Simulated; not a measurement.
## Bands by layer and vacuum level of trilayer T-GeI2

Wanted: the bands by layer, the work function or ionisation potential, and valence spectra of trilayer T-GeI2. Spin–orbit coupling is left out of the bands unless a step names it.

Calculated with an electronic-structure code; DFT, PBEsol, plane-wave PAW, default files, scalar-relativistic.

### Step 1. Set-up

The cell holds 9 atoms: 6 I and 3 Ge. Cell: a = 4.130 Å, b = 4.130 Å, c = 31.975 Å, α = 90.0°, β = 90.0°, γ = 120.0°. It derives from GeI2. How the cell was made: sheets cut from a layered crystal; 3 sheets; fields of 0 to 0.4 V/Å follow. Regions: L1, 1 atom (1 I); L2, 1 atom (1 Ge); L3, 1 atom (1 I); mid, 1 atom (1 Ge); rest, 5 atoms (4 I and 1 Ge). Vacuum lies along c.

### Step 2. Relaxation

Levels and vacuum steps follow bond lengths, so the atoms are relaxed first. A dispersion term is on, which sets the spacing of the sheets.

Input file input.yaml:

```yaml
crystal:
  lattice:
    - [4.13, 0.0, 0.0]
    - [-2.065, 3.576684918, 0.0]
    - [0.0, 0.0, 31.975]
  atoms:
    - { symbol: I, position: [0.333333333, 0.666666667, 0.765441751] }
    - { symbol: Ge, position: [0.0, 0.0, 0.712353401] }
    - { symbol: I, position: [0.666666667, 0.333333333, 0.659265051] }
    - { symbol: I, position: [0.333333333, 0.666666667, 0.55308835] }
    - { symbol: Ge, position: [0.0, 0.0, 0.5] }
    - { symbol: I, position: [0.666666667, 0.333333333, 0.44691165] }
    - { symbol: I, position: [0.333333333, 0.666666667, 0.340734949] }
    - { symbol: Ge, position: [0.0, 0.0, 0.287646599] }
    - { symbol: I, position: [0.666666667, 0.333333333, 0.234558249] }
kpoints:
  mp_grid: { grid: [6, 6, 1] }
scf:
  occupations: { method: fermi_dirac, width: 0.02 }
  n_extra_bands: 9
hamiltonian:
  xc: pbesol
  pseudopotentials: { kind: paw }
  dispersion: d3bj
output:
  forces: true
  write_potential: true
  volumetric_format: []
relax:
  f_tol: 0.03
  max_steps: 45
```

The run is started by

```console
> dft run input.yaml --threads 4 --pin off --max-ram 11264MiB --backend cpu --events-out ev --progress --plain --runs-dir out
```

Numbers of over 12 decimals in the logs are rounded to 6 here.

The log of the run:

```text
scf.n_extra_bands = 9 over 72 filled bands (N_el = 144.0): the run solves 81 bands
Engine: dft, aarch64-unknown-linux-gnu
Pseudopotentials: kind: paw
Pseudopotential: I, paw, valence charge 17, recommended cutoff 420 eV (normal), I.paw
Pseudopotential: Ge, paw, valence charge 14, recommended cutoff 420 eV (normal), Ge.paw
Functional definition: PBEsol
  exchange = pbesol_x
  correlation = pbesol_c
Crystal: 9 atoms, lattice volume = 472.325 Å³
Basis set: ecut = 420 eV, 9107 PW (Γ), exchange–correlation on 60×60×432 points (8 copies of the dense FFT grid, shifted against one another)
Bands: 81, of which v1, the nominal top of the filled ones, is band 72 counted from 1 (71 counted from 0)
Symmetry: 12 space group operations
Space group: P-3m1 (ITA 164), of the structure as read, at distance tolerance 7.8e-5 Å
k-points: 7 of 36
Non-local potential: I, projectors of the file, l = 0: 2, l = 1: 2, l = 2: 2, l = 3: 2
Non-local potential: Ge, projectors of the file, l = 0: 2, l = 1: 2, l = 2: 3, l = 3: 1
PAW form: soft (Blöchl's): semilocal exchange-correlation on the pseudo side does not see the compensation charge
PAW frozen core: I, regenerated for the run's functional, and the local potential with it (the file was generated under x = pbe(κ = 0.804, μ = 0.219515), c = pbe(β = 0.066725))
PAW frozen core: Ge, regenerated for the run's functional, and the local potential with it (the file was generated under x = pbe(κ = 0.804, μ = 0.219515), c = pbe(β = 0.066725))
PAW one-centre angular grid: I, 590 points (default); XC on 64 Gauss nodes
PAW one-centre angular grid: Ge, 590 points (default); XC on 64 Gauss nodes
Initial density: superposition of atomic densities (neutral atoms: chi_scale 0, normalization atom), corrected by the library's trained network
Initial wavefunctions: pseudopotential atomic-orbital guess
Functional: x = pbesol(κ = 0.804, μ = 0.123457), c = pbesol(β = 0.046)
SCF iter   1: F=—  HF=-57359.459688 eV  |F-HF|=—  |Δ(HF+E_count)|=         —  Δρ=1.45e-3  dr2=2.08e-2  ethr=1.77e-3  ⟨swp⟩=9.1  Hψ=2420  notcnv=0
preconditioner: auto → Resta (q_TF=auto, 2.238 Å⁻¹)  ε∞=3.3  [insulator: Δε(μ)=1.827 eV  Ē_g=8.356 eV  σ=0.020 eV  W_gap=1.00  n_scr=112 (ndim 8)  ℏωp=12.6 eV  f_vac=0.385  D(μ)=0.00/eV (n_scr^D=0)  ε∞_Penn≈3.3  vacuum switching on, ρ_ref=5.1e-3 e/Å³]
SCF iter   2: F=—  HF=-57359.449563 eV  |F-HF|=—  |Δ(HF+E_count)|=   1.01e-2  Δρ=8.65e-4  dr2=5.32e-3  ethr=1.44e-5  ⟨swp⟩=2.9  Hψ=1046  notcnv=0  defer=11
SCF iter   3: F=—  HF=-57359.450108 eV  |F-HF|=—  |Δ(HF+E_count)|=   5.45e-4  Δρ=3.54e-4  dr2=4.44e-3  ethr=3.70e-6  ⟨swp⟩=2.9  Hψ=816  notcnv=0  defer=11
SCF iter   4: F=—  HF=-57359.450190 eV  |F-HF|=—  |Δ(HF+E_count)|=   8.25e-5  Δρ=1.60e-4  dr2=2.21e-4  ethr=3.08e-6  ⟨swp⟩=1.9  Hψ=665  notcnv=0  defer=11
SCF iter   5: F=—  HF=-57359.450586 eV  |F-HF|=—  |Δ(HF+E_count)|=   3.96e-4  Δρ=9.72e-5  dr2=9.51e-5  ethr=1.54e-7  ⟨swp⟩=2.0  Hψ=1062  notcnv=0  defer=11
SCF iter   6: F=-57359.450569 eV  HF=-57359.450566 eV  |F-HF|=3.48e-6  |Δ(HF+E_count)|=   2.01e-5  Δρ=2.17e-5  dr2=4.45e-6  ethr=1.56e-8  ⟨swp⟩=9.7  Hψ=4614  notcnv=0
SCF 1 converged in 6 iterations: F = -57359.450569 eV  dr2 = 4.45e-6
  greatest PAW one-centre occupation: 0.999 electrons in one spin orbital (limit 2), on the I atom at site 6 (counted from 0), in its partial waves of l = 2
relax step   1: F+E_penalty+E_count = -57359.45056927 eV  Δ(F+E_penalty+E_count) = +0.000e0 eV  max|allowed force component| = 3.263e-1 eV/Å  Δτ_max = 0.0000 Å  (6 SCF iters, dr2 threshold 2.25e-5 eV, accepted)
Initial density: handed on by an earlier stage of this run
Initial wavefunctions: those handed on with the density
iter 1 solved again at ethr=4.52e-5 eV; its pass at ethr=3.10e-3 eV (dr2=6.51e-2 eV) is discarded
SCF iter   1: F=—  HF=-57359.500578 eV  |F-HF|=—  |Δ(HF+E_count)|=         —  Δρ=3.16e-3  dr2=4.57e-2  ethr=4.52e-5  ⟨swp⟩=2.0  Hψ=2057  notcnv=0  defer=11
preconditioner: auto → Resta (q_TF=auto, 2.238 Å⁻¹)  ε∞=3.4  [insulator: Δε(μ)=1.916 eV  Ē_g=8.187 eV  σ=0.020 eV  W_gap=1.00  n_scr=112 (ndim 8)  ℏωp=12.6 eV  f_vac=0.381  D(μ)=0.00/eV (n_scr^D=0)  ε∞_Penn≈3.4  vacuum switching on, ρ_ref=4.9e-3 e/Å³]
SCF iter   2: F=—  HF=-57359.492825 eV  |F-HF|=—  |Δ(HF+E_count)|=   7.75e-3  Δρ=1.58e-3  dr2=6.03e-3  ethr=3.17e-5  ⟨swp⟩=3.0  Hψ=766  notcnv=0  defer=11
SCF iter   3: F=—  HF=-57359.492696 eV  |F-HF|=—  |Δ(HF+E_count)|=   1.29e-4  Δρ=4.75e-4  dr2=7.27e-4  ethr=4.19e-6  ⟨swp⟩=2.0  Hψ=891  notcnv=0  defer=11
SCF iter   4: F=—  HF=-57359.492753 eV  |F-HF|=—  |Δ(HF+E_count)|=   5.66e-5  Δρ=1.12e-4  dr2=9.94e-5  ethr=5.05e-7  ⟨swp⟩=2.0  Hψ=850  notcnv=0  defer=11
SCF iter   5: F=—  HF=-57359.492755 eV  |F-HF|=—  |Δ(HF+E_count)|=   1.69e-6  Δρ=4.24e-5  dr2=7.00e-5  ethr=6.90e-8  ⟨swp⟩=2.0  Hψ=849  notcnv=0  defer=11
SCF iter   6: F=-57359.492750 eV  HF=-57359.492750 eV  |F-HF|=1.17e-7  |Δ(HF+E_count)|=   4.10e-6  Δρ=2.30e-5  dr2=2.70e-6  ethr=4.62e-9  ⟨swp⟩=9.1  Hψ=4222  notcnv=0
SCF 2 converged in 6 iterations: F = -57359.492750 eV  dr2 = 2.70e-6
relax step   2: F+E_penalty+E_count = -57359.49275036 eV  Δ(F+E_penalty+E_count) = -4.218e-2 eV  max|allowed force component| = 2.206e-1 eV/Å  Δτ_max = 0.1941 Å  (6 SCF iters, dr2 threshold 6.65e-6 eV, accepted)
SCF iter   1: F=—  HF=-57359.520755 eV  |F-HF|=—  |Δ(HF+E_count)|=         —  Δρ=2.19e-3  dr2=1.61e-2  ethr=1.59e-4  ⟨swp⟩=5.9  Hψ=1531  notcnv=0  defer=14
preconditioner: auto → Resta (q_TF=auto, 2.238 Å⁻¹)  ε∞=3.3  [insulator: Δε(μ)=1.863 eV  Ē_g=8.256 eV  σ=0.020 eV  W_gap=1.00  n_scr=112 (ndim 8)  ℏωp=12.6 eV  f_vac=0.388  D(μ)=0.00/eV (n_scr^D=0)  ε∞_Penn≈3.3  vacuum switching on, ρ_ref=4.9e-3 e/Å³]
SCF iter   2: F=—  HF=-57359.518420 eV  |F-HF|=—  |Δ(HF+E_count)|=   2.33e-3  Δρ=1.11e-3  dr2=3.15e-3  ethr=1.12e-5  ⟨swp⟩=2.9  Hψ=846  notcnv=0  defer=14
SCF iter   3: F=—  HF=-57359.518530 eV  |F-HF|=—  |Δ(HF+E_count)|=   1.10e-4  Δρ=3.26e-4  dr2=1.54e-3  ethr=2.19e-6  ⟨swp⟩=2.3  Hψ=864  notcnv=0  defer=14
SCF iter   4: F=—  HF=-57359.518564 eV  |F-HF|=—  |Δ(HF+E_count)|=   3.47e-5  Δρ=1.03e-4  dr2=3.83e-4  ethr=1.07e-6  ⟨swp⟩=2.0  Hψ=673  notcnv=0  defer=14
SCF iter   5: F=—  HF=-57359.518541 eV  |F-HF|=—  |Δ(HF+E_count)|=   2.37e-5  Δρ=4.17e-5  dr2=1.40e-5  ethr=2.66e-7  ⟨swp⟩=1.7  Hψ=609  notcnv=0  defer=14
SCF iter   6: F=-57359.518541 eV  HF=-57359.518541 eV  |F-HF|=4.76e-8  |Δ(HF+E_count)|=   7.31e-7  Δρ=1.41e-5  dr2=1.76e-6  ethr=2.11e-9  ⟨swp⟩=10.4  Hψ=4964  notcnv=0
SCF 3 converged in 6 iterations: F = -57359.518541 eV  dr2 = 1.76e-6
  greatest PAW one-centre occupation: 0.999 electrons in one spin orbital (limit 2), on the I atom at site 5 (counted from 0), in its partial waves of l = 2
relax step   3: F+E_penalty+E_count = -57359.51854145 eV  Δ(F+E_penalty+E_count) = -2.579e-2 eV  max|allowed force component| = 3.579e-2 eV/Å  Δτ_max = 0.1263 Å  (6 SCF iters, dr2 threshold 3.04e-6 eV, accepted)
SCF iter   1: F=—  HF=-57359.518905 eV  |F-HF|=—  |Δ(HF+E_count)|=         —  Δρ=4.47e-4  dr2=5.82e-4  ethr=4.98e-6  ⟨swp⟩=4.3  Hψ=1362  notcnv=0  defer=14
preconditioner: auto → Resta (q_TF=auto, 2.238 Å⁻¹)  ε∞=3.3  [insulator: Δε(μ)=1.863 eV  Ē_g=8.281 eV  σ=0.020 eV  W_gap=1.00  n_scr=112 (ndim 8)  ℏωp=12.6 eV  f_vac=0.390  D(μ)=0.00/eV (n_scr^D=0)  ε∞_Penn≈3.3  vacuum switching on, ρ_ref=5.0e-3 e/Å³]
SCF iter   2: F=—  HF=-57359.518847 eV  |F-HF|=—  |Δ(HF+E_count)|=   5.74e-5  Δρ=2.43e-4  dr2=1.55e-4  ethr=4.04e-7  ⟨swp⟩=1.0  Hψ=672  notcnv=0  defer=14
SCF iter   3: F=—  HF=-57359.518869 eV  |F-HF|=—  |Δ(HF+E_count)|=   2.14e-5  Δρ=7.27e-5  dr2=1.38e-4  ethr=1.08e-7  ⟨swp⟩=2.0  Hψ=664  notcnv=0  defer=14
SCF iter   4: F=—  HF=-57359.518852 eV  |F-HF|=—  |Δ(HF+E_count)|=   1.72e-5  Δρ=2.86e-5  dr2=7.73e-6  ethr=9.62e-8  ⟨swp⟩=2.0  Hψ=629  notcnv=0  defer=14
SCF iter   5: F=—  HF=-57359.518986 eV  |F-HF|=—  |Δ(HF+E_count)|=   1.35e-4  Δρ=7.79e-6  dr2=3.25e-7  ethr=5.37e-9  ⟨swp⟩=2.0  Hψ=781  notcnv=0  defer=14
SCF iter   6: F=-57359.518986 eV  HF=-57359.518986 eV  |F-HF|=6.14e-8  |Δ(HF+E_count)|=   1.04e-7  Δρ=2.79e-6  dr2=3.58e-8  ethr=6.94e-11  ⟨swp⟩=9.4  Hψ=3665  notcnv=0
SCF 4 converged in 6 iterations: F = -57359.518986 eV  dr2 = 3.58e-8
relax step   4: F+E_penalty+E_count = -57359.51898638 eV  Δ(F+E_penalty+E_count) = -4.449e-4 eV  max|allowed force component| = 3.110e-3 eV/Å  Δτ_max = 0.0221 Å  (6 SCF iters, accepted)
NSCF: frozen V_eff on 7 k-points
the band table was solved once a step of the walk had ended and its energy, with any forces and stress, was formed, with the checks that follow a solve (2757 applications of the Hamiltonian). They found nothing against the state; the energy, forces and stress were not computed again (output.eigenvalues in the input reference)
WARN: The input density's exchange-correlation potential varies sharply where the density is thin. Do not read a vacuum level from v_tot or v_xc, or from such a field of the output density. On a cell that repeats whose density bears no net charge and no dipole along the vacuum's axis use v_es (v_loc + v_h of the components); under efield.dipole_correction with no amplitude use v_es + v_field, which holds any external [...]
SCF converged after 6 iterations
Free energy (F): -57359.518986 eV
Harris-Foulkes:  -57359.518986 eV  (|F-HF|=6.14e-8)
Internal energy: -57359.518986 eV  (E = F + TS)
E sigma→0 (E₀):  -57359.518986 eV
Fermi energy:    3.142569 eV
--- Per-component energies (eV) ---
  E_band       = -3362.285332
  E_kinetic    = 1463.589536
  E_local      = -125014.748381  (includes V_loc(G=0)·N_el)
  E_nonlocal   = 706.871361
  E_hartree    = 61921.104806
  E_xc         = -987.170041
  E_vxc        = -962.811703  (∫ρ·V_xc dr)
  E_paw        = -34332.577051  (= ΣΔE_a)
  E_vpaw       = -3397.424226  (= ΣTr[D̂ρ^β])
  E_aug_tail   = 0.000968  (compensation charges beyond the density's cutoff)
  E_ewald      = 38880.584460
  E_disp       = -2.401305  (pairwise vdW)
  E_core_change = 5.226661  (= ΣΔE_core)
  E_smearing   = -0.000000  (= −TS)
  E_closure    = -0.000000  (closes the sum)
  Σ components = -57359.518986   (vs F -57359.518986, Δ=0.00e0)
--- Forces (eV/Å), atoms counted from 1 ---
  atom   1  I      0.00000000    -0.00000000     0.00310972
  atom   2  Ge     0.00000000     0.00000000    -0.00223612
  atom   3  I     -0.00000000     0.00000000     0.00009617
  atom   4  I      0.00000000    -0.00000000    -0.00196595
  atom   5  Ge    -0.00000000     0.00000000     0.00000000
  atom   6  I      0.00000000     0.00000000     0.00196595
  atom   7  I     -0.00000000    -0.00000000    -0.00009617
  atom   8  Ge     0.00000000    -0.00000000     0.00223612
  atom   9  I      0.00000000     0.00000000    -0.00310972
  max |Σ_I F_I| component: 2.31e-18 eV/Å
--- Band table (eV; the first three rows and the last of 7) ---
  k-point 0: bands = [... 68 lower, 1.1543, 1.1543, 1.7852, 2.1915, 4.0556, 4.1703, 4.2988, 4.6185, ... 5 higher]
  k-point 1: bands = [... 68 lower, 1.2413, 1.8808, 2.0350, 2.1905, 4.3916, 4.5934, 4.8468, 4.9400, ... 5 higher]
  k-point 2: bands = [... 68 lower, 1.0783, 1.0879, 1.4003, 1.6384, 4.6657, 4.9002, 5.1711, 5.2723, ... 5 higher]
  k-point 6: bands = [... 68 lower, 0.7627, 1.2053, 1.5713, 1.9188, 5.0886, 5.0886, 5.5781, 5.5781, ... 5 higher]
--- Relaxed structure (4 steps of the walk, 4 accepted, 0 SCFs on fresh bases) ---
  F+E_penalty+E_count = -57359.51898638 eV   max|allowed force component| = 3.110e-3 eV/Å
  atoms:
    - { symbol: I, position: [0.333333, 0.666667, 0.760090] }
    - { symbol: Ge, position: [-7.900864842679608e-18, -2.2573899550513103e-18, 0.705530] }
    - { symbol: I, position: [0.666667, 0.333333, 0.650987] }
    - { symbol: I, position: [0.333333, 0.666667, 0.554368] }
    - { symbol: Ge, position: [0, 0, 0.5] }
    - { symbol: I, position: [0.666667, 0.333333, 0.445632] }
    - { symbol: I, position: [0.333333, 0.666667, 0.349013] }
    - { symbol: Ge, position: [7.900864842679606e-18, 2.25738995505131e-18, 0.294470] }
    - { symbol: I, position: [0.666667, 0.333333, 0.239910] }
```

Wall time 14 s (4 threads of Arm Neoverse V1, shared host); peak memory 1.2 GiB; 55 s of CPU time.

Relaxation path:

```
step  energy less that of the first step (eV)  largest force component (eV/Å)
   1                                   0.0000                          0.3263
   2                                  -0.0422                          0.2206
   3                                  -0.0680                          0.0358
   4                                  -0.0684                          0.0031
```

The run keeps the 12 symmetry operations that it works with, so distortions that break them were not tested.

The atoms that moved most (Å):

```
atom     dx     dy      dz  length
  I3  0.000  0.000  -0.265   0.265
  I7  0.000  0.000   0.265   0.265
 Ge2  0.000  0.000  -0.218   0.218
 Ge8  0.000  0.000   0.218   0.218
  I1  0.000  0.000  -0.171   0.171
  I9  0.000  0.000   0.171   0.171
  I6  0.000  0.000  -0.041   0.041
  I4  0.000  0.000   0.041   0.041
```

This step gave:

```
free energy                                                         : -57359.5190 eV
Fermi energy                                                        : 3.143 eV
symmetry operations                                                 : 12
gap on the k-mesh                                                   : 1.864 eV
ionisation potential, upper face                                    : 5.504 eV
upper vacuum level less the lowest empty level (Kohn–Sham affinity) : 3.640 eV
ionisation potential, lower face                                    : 5.504 eV
```

The relaxation ends 7.6 meV an atom lower, with a largest force component of 0.0031 eV/Å.

### Step 3. Bands by layer

This is the main run. States are solved along the surface zone's path and weighed by where they lie along the normal, since photoemission sees the top layers.

Input file input.yaml:

```yaml
crystal:
  lattice:
    - [4.1300000002, 0.0, 0.0]
    - [-2.0650000001, 3.5766849178, 0.0]
    - [0.0, 0.0, 31.975]
  atoms:
    - { symbol: I, position: [0.3333333333, 0.6666666667, 0.76009024] }
    - { symbol: Ge, position: [0.0, 0.0, 0.7055302066] }
    - { symbol: I, position: [0.6666666667, 0.3333333333, 0.6509871462] }
    - { symbol: I, position: [0.3333333333, 0.6666666667, 0.5543682757] }
    - { symbol: Ge, position: [0.0, 0.0, 0.5] }
    - { symbol: I, position: [0.6666666667, 0.3333333333, 0.4456317243] }
    - { symbol: I, position: [0.3333333333, 0.6666666667, 0.3490128538] }
    - { symbol: Ge, position: [0.0, 0.0, 0.2944697934] }
    - { symbol: I, position: [0.6666666667, 0.3333333333, 0.23990976] }
kpoints:
  mp_grid: { grid: [6, 6, 1] }
scf:
  occupations: { method: fermi_dirac, width: 0.02 }
  n_extra_bands: 16
hamiltonian:
  xc: pbesol
  pseudopotentials: { kind: paw }
output:
  forces: true
  write_potential: true
  volumetric_format: []
  dos:
    projected: true
    de: 0.05
    e_range: [-30, 12]
    method: { smearing: { sigma: 0.12, scheme: gaussian } }
  eigenstates:
    kpoints:
      - [0.33333333, 0.33333333, 0.0]
      - [0.31666667, 0.31666667, 0.0]
      - [0.3, 0.3, 0.0]
      - [0.28333333, 0.28333333, 0.0]
      - [0.26666667, 0.26666667, 0.0]
      - [0.25, 0.25, 0.0]
      # [... 40 more points ...]
      - [0.36666667, 0.26666667, 0.0]
      - [0.35, 0.3, 0.0]
    e_range: [-8.0, 6.0]
    unfold:
      supercell_matrix: [[1, 0, 0], [0, 1, 0], [0, 0, 1]]
      layers:
        axis: 3
        edges: [0.114813, 0.321741, 0.418168, 0.581832, 0.678258, 0.885187]
```

The log of the run:

```text
[...]
Crystal: 9 atoms, lattice volume = 472.325 Å³
Basis set: ecut = 420 eV, 9107 PW (Γ), exchange–correlation on 60×60×432 points (8 copies of the dense FFT grid, shifted against one another)
Bands: 88, of which v1, the nominal top of the filled ones, is band 72 counted from 1 (71 counted from 0)
Symmetry: 12 space group operations
[...]
k-points: 7 of 36
[...]
SCF iter   1: F=—  HF=-57357.125528 eV  |F-HF|=—  |Δ(HF+E_count)|=         —  Δρ=1.36e-3  dr2=2.12e-2  ethr=1.77e-3  ⟨swp⟩=8.9  Hψ=2720  notcnv=0  defer=7
[...]
SCF iter   8: F=-57357.117682 eV  HF=-57357.117681 eV  |F-HF|=1.89e-7  |Δ(HF+E_count)|=   1.32e-6  Δρ=3.43e-6  dr2=6.62e-8  ethr=6.94e-11  ⟨swp⟩=19.9  Hψ=5348  notcnv=0
SCF 1 converged in 8 iterations: F = -57357.117682 eV  dr2 = 6.62e-8
[...]
NSCF: frozen V_eff on 48 k-points
WARN: The output density's exchange-correlation potential varies sharply where the density is thin. Do not read a vacuum level from v_tot or v_xc, or from such a field of the output density. On a cell that repeats whose density bears no net charge and no dipole along the vacuum's axis use v_es (v_loc + v_h of the components); under efield.dipole_correction with no amplitude use v_es + v_field, which holds any externa [...]
SCF converged after 8 iterations
Free energy (F): -57357.117682 eV
[...]
Internal energy: -57357.117682 eV  (E = F + TS)
E sigma→0 (E₀):  -57357.117682 eV
Fermi energy:    3.142348 eV
[...]
--- Forces (eV/Å), atoms counted from 1 ---
  atom   1  I      0.00000000     0.00000000     0.07278495
  atom   2  Ge    -0.00000000    -0.00000000     0.03752693
  atom   3  I     -0.00000000    -0.00000000     0.02942778
  atom   4  I      0.00000000     0.00000000    -0.00795681
  atom   5  Ge     0.00000000     0.00000000     0.00000000
  atom   6  I      0.00000000    -0.00000000     0.00795681
  atom   7  I      0.00000000     0.00000000    -0.02942778
  atom   8  Ge     0.00000000     0.00000000    -0.03752693
  atom   9  I     -0.00000000    -0.00000000    -0.07278495
  max |Σ_I F_I| component: 1.39e-17 eV/Å
--- Band table (eV; the first three rows and the last of 7) ---
  k-point 0: bands = [... 68 lower, 1.1540, 1.1540, 1.7850, 2.1913, 4.0554, 4.1701, 4.2986, 4.6183, ... 12 higher]
  k-point 1: bands = [... 68 lower, 1.2410, 1.8806, 2.0347, 2.1903, 4.3913, 4.5932, 4.8466, 4.9398, ... 12 higher]
  k-point 2: bands = [... 68 lower, 1.0780, 1.0876, 1.4001, 1.6382, 4.6655, 4.9000, 5.1709, 5.2721, ... 12 higher]
  k-point 6: bands = [... 68 lower, 0.7625, 1.2051, 1.5711, 1.9186, 5.0884, 5.0884, 5.5779, 5.5779, ... 12 higher]
```

Wall time 31 s (4 threads); peak memory 1.7 GiB.

This step gave:

| Property | Result |
| --- | --- |
| free energy | -57357.1177 eV |
| Fermi energy | 3.142 eV |
| zero of energy | valence-band maximum |
| share of occupied states in no projected shell | 0.0037 of the occupied states in the window |
| ionisation potential, upper face | 5.480 eV |
| ionisation potential, lower face | 5.480 eV |
| gap on the path | 1.84 eV |

A(k,E), total over k along the path and E. Zero: valence-band maximum.

Ten even steps from '0' (0.0 eV⁻¹) to '9' (15.9 eV⁻¹), each cell a mean:
```
000000000000000000012222220000
222211000000000000011122111122
333333321000000012222222223333
222222334310001244443333344322
011112234565556532222222210000
000000000123332110000000000000
000000000000000000000000000000
000000000000000000000000000000
000000000000000000000000000000
001111222221112221100000000000
112211100012221112221111122211
211112223568985433444433311112
222222343355346532122333343222
221123223421112344432222112222
001222233211111222223344421000
123222331000000012111111233321
554333100000000000121000001345
121110000000000000011222222211
000000000000000000000000000000
000000000000000000000000000000
000000000000000000000000000000
000000000000000000000000000000
```
Columns: k along the path (Å⁻¹) from 0 to 2.40; rows upwards: E (eV) from -6.75 to 4.93.

[end of part 1 of 4]

[Logs are printed without paths, hosts, clocks, repeated set-up lines and the standing remarks that a program may print on its own settings, such as how far it seeks lower states.]

[Hosts, paths, dates, database ids (printed as entryN), source tags and the programs' standing remarks are cut or masked in the printed files.]

[Maps of the electrostatic potential energy from the program leave out the sawtooth potential of an applied field or a dipole correction, so their vacuum need not be flat; work functions include it.]
